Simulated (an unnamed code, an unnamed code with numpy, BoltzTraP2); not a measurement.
# CdCl2: deformation potentials from strained cells, part 2 of 2

What does a small strain do to the gap and valleys of CdCl2? The cell was relaxed beforehand at this level; its volume lies 1.2 % over that of the starting entry.

unnamed code; DFT PBEsol, scalar-relativistic, plane waves, PAW.

So far. Step 5 (Strained cell: uniform, -0.5 %): The pressure is 0.14 GPa.

### Step 9. Strained cell: along z, -0.5 %

The same strain reversed: the difference of the two runs gives the linear term.

The cell differs from the one that the last finished run ended in (c 5.686 → 5.629 Å).

File input.yaml:

```yaml
crystal:
  lattice:
    - [3.9862648113, 0.0, 0.0]
    - [0.0, 3.9862648113, 0.0]
    - [0.0, 0.0, 5.6292371837]
  atoms:
    - { symbol: Cd, position: [0.5, 0.5, 0.5] }
    - { symbol: Cl, position: [0.0, 0.5, 0.2423533279] }
    - { symbol: Cl, position: [0.5, 0.0, 0.7576466721] }
kpoints:
  mp_grid: { grid: [6, 6, 4] }
hamiltonian:
  xc: pbesol
scf:
  occupations: { method: gaussian, width: 0.01 }
  n_extra_bands: 7
output:
  forces: true
  stress: true
  eigenvalues: true
  eigenstates: { kpoints: [[0.0, 0.0, 0.0], [0.0, 0.0, 0.0]] }
  write_potential: true
  volumetric_format: npy
relax:
  adjacent_minimum: "off"
  f_tol: 0.002
  max_steps: 30
```

Run with:

```sh
> dft run input.yaml --threads 2 --pin off --max-ram 5120MiB --backend cpu --events-out ev --progress --plain --runs-dir out
```

Numbers of over 12 decimals in the logs are rounded to 6 here.

What it wrote:

```text
[...]
Crystal: 3 atoms, lattice volume = 89.450 Å³
Basis set: ecut = 420 eV, 1739 PW (Γ), exchange–correlation on 54×54×80 points (8 copies of the dense FFT grid, shifted against one another)
Bands: 24, of which v1, the nominal top of the filled ones, is band 17 counted from 1 (16 counted from 0)
Symmetry: 8 space group operations
[...]
k-point 29: bands = [... 13 lower, 0.5615, 0.5615, 0.8559, 1.1276, 8.1927, 9.2766, 9.2766, 11.9191, ... 3 higher]
--- Relaxed structure (4 steps of the walk, 4 accepted, 0 SCFs on fresh bases) ---
  F+E_penalty+E_count = -10308.68686345 eV   max|allowed force component| = 6.961e-6 eV/Å
  atoms:
    - { symbol: Cd, position: [0.500000, 0.500000, 0.5] }
    - { symbol: Cl, position: [0, 0.500000, 0.241131] }
    - { symbol: Cl, position: [0.500000, 0, 0.758869] }
[key lines of the parts left out:]
SCF converged after 3 iterations
Free energy (F): -10308.686863 eV
Fermi energy:    3.503506 eV
P = ⅓ Tr σ = 0.0202 GPa (0.202 kbar)
```

Wall time 10 s (2 threads of Arm Neoverse V2, shared host); peak memory 0.39 GiB.

From the run's Fermi level; bands 1 to 17 are filled. Levels at the listed points:

```
k1  k2  k3  band 15 (eV)  band 16 (eV)  band 17 (eV)  band 18 (eV)  band 19 (eV)  band 20 (eV)
 0   0   0         -1.66        -1.556        -1.556         1.556         4.413         6.791
 0   0   0         -1.66        -1.556        -1.556         1.556         4.413         6.791
```

### Step 10. Deformation potentials

Levels of different cells share no zero. Differences between bands need none; single edges are taken against the potential at the nuclei and a deep semicore band.

This step: DFT PBEsol, scalar-relativistic, plane waves, PAW (unnamed code with numpy post-processing).

This step gave:

```
modulus for uniform scaling (Voigt)     : 8.6 GPa
conduction volume potential             : 0.187 eV, from the deepest semicore band
valence volume potential                : -1.084 eV, from the deepest semicore band
longitudinal constants                  : 31, 31, 3.5 GPa, along x, y and z of the run's Cartesian frame, ions relaxed
effective acoustic potentials           : 0.99, 1.27 eV, electrons and holes, as the scattering model takes them: the volume part, with a shear part where a uniaxial potential or b and d were obtained; below cubic symmetry the r.m.s. over the strain directions that were run, each counted once
bulk modulus                            : 3.5 GPa
volume deformation potential of the gap : 1.271 eV, dE_gap/dlnV
```

Central differences at +-0.005; hydro per unit volume strain; mean over a degenerate set; potential at the nuclei: smooth potential under a Gaussian of 0.2 Å, mean over atoms; neither reference gives absolute potentials. Deformation, by row:

```
strain        band  point  kx (Å⁻¹)  ky (Å⁻¹)  kz (Å⁻¹)  dE/d(strain), from the electrostatic potential at the nuclei (eV)  the same from the deepest semicore band (eV)  lowest branch less the mean (eV)  highest branch less the mean (eV)
 hydro  conduction      Γ         0         0         0                                                             -0.158                                         0.187                                 -                                  -
 hydro     valence      Γ         0         0         0                                                              -1.43                                        -1.084                                 0                                  0
    xx  conduction      Γ         0         0         0                                                             -0.822                                        -0.345                                 -                                  -
    xx     valence      Γ         0         0         0                                                             -1.627                                        -1.149                            -1.016                              1.016
    zz  conduction      Γ         0         0         0                                                              1.269                                         1.354                                 -                                  -
    zz     valence      Γ         0         0         0                                                             -1.032                                        -0.947                                 0                                  0
```

One per cent more volume, by uniform scaling, moves the gap of 3.12 eV by +13 meV.

### Step 11. Outcome

```yaml
modulus_for_uniform_scaling_voigt: 8.6 GPa
conduction_volume_potential: 0.187 eV, from the deepest semicore band
valence_volume_potential: -1.084 eV, from the deepest semicore band
longitudinal_constants: 31, 31, 3.5 GPa, along x, y and z of the run's Cartesian frame, ions relaxed
effective_acoustic_potentials: 0.99, 1.27 eV, electrons and holes, as the scattering model takes them: the volume part, with a shear part where a uniaxial potential or b and d were obtained; below cubic symmetry the r.m.s. over the strain directions that were run, each counted once
bulk_modulus: 3.5 GPa
volume_deformation_potential_of_the_gap: 1.271 eV, dE_gap/dlnV
```

In words: The gap changes by 1.27 eV per unit of uniform volume strain; no pressure coefficient is given, since the simple scheme used here fails for monoclinic and triclinic cells, for very soft cells and where levels near the edge can cross. Uniform shrinking of the cell narrows the gap. Differences between bands need no reference. Shifts of a single edge depend on the reference, and neither one used here is absolute. Spin–orbit coupling is left out, which can shift and split bands of the heavier elements.

[Launcher and loader lines and one remark on files are left out of these logs.]

[Logs are printed without paths, hosts, clocks, repeated set-up lines and the standing remarks that a program may print on its own settings, such as how far it seeks lower states.]

[Hosts, paths, dates, database ids (printed as entryN), source tags and the programs' standing remarks are cut or masked in the printed files.]
